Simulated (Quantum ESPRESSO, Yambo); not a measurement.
BiOBr (P4/nmm), treated twice.

The database entry behind the starting cell differs from later determinations by our own check (0.1 to 0.3 % short, probably kX units), so it need not match the best structure at ambient conditions.

```
Bi Br O
1.0
     3.91600    0.00000    0.00000
     0.00000    3.91600    0.00000
     0.00000    0.00000    8.07700
Bi Br O
2 2 2
Cartesian
  0.0000 1.9580 1.2439
  1.9580 0.0000 6.8331
  0.0000 1.9580 5.2743
  1.9580 0.0000 2.8027
  0.0000 0.0000 0.0000
  1.9580 1.9580 0.0000
```

The cell and positions come from the Crystallography Open Database and are kept as given unless a step says otherwise. Spin-orbit coupling is left out unless a run names it.

The first (Yambo, G0W0 on PBEsol, norm-conserving files, 4×4×2 mesh, 256 bands, screening to 156.5 eV, Godby-Needs plasmon pole) moved the gap on the mesh from 2.21 eV to 3.65 eV.

What gap does the second give (Yambo, one-shot COHSEX on PBEsol, norm-conserving files, 4×4×2 mesh, 256 bands, screening to 156.5 eV, static)?

4.39 eV, that is +0.74 eV from the first. The static limit lacks the factor Z and usually overshoots.

In the one-shot COHSEX run levels were corrected at 3 k points alone, so a gap called «on the mesh» is the least over those, and an edge elsewhere would be missed.

A denser mesh or path gives a starting gap of 2.10 eV: the GW mesh misses a band edge, so its gaps are not the fundamental one.

Measured cost of this study's runs, whether or not they are used above (PBEsol, BiBrO, 6 atoms, cutoff 72 Ry), all on 16 MPI ranks of Arm Neoverse V2, shared host:

| program | run | k-mesh | bands | wall time |
| --- | --- | --- | --- | --- |
| Quantum ESPRESSO's pw.x | SCF | 6×6×4 | – | 19 s |
| Quantum ESPRESSO's pw.x | states at fixed density | 4×4×2 | 562 | 2.3 min |

Each time is that of one step. Some steps read the files of earlier runs, which need not all be listed here.

[Paths, hosts, dates, memory and timing lines, banners, echoed tables and standing remarks are left out of the program output.]

[Logs are printed without paths, hosts, clocks, repeated set-up lines and the standing remarks that a program may print on its own settings, such as how far it seeks lower states.]

[Runs of the session that timed out or met a known fault of the program may be left out.]

[Hosts, paths, dates, database ids (printed as entryN), source tags and the programs' standing remarks are cut or masked in the printed files.]

[This study's Quantum ESPRESSO runs used version 7.5.]
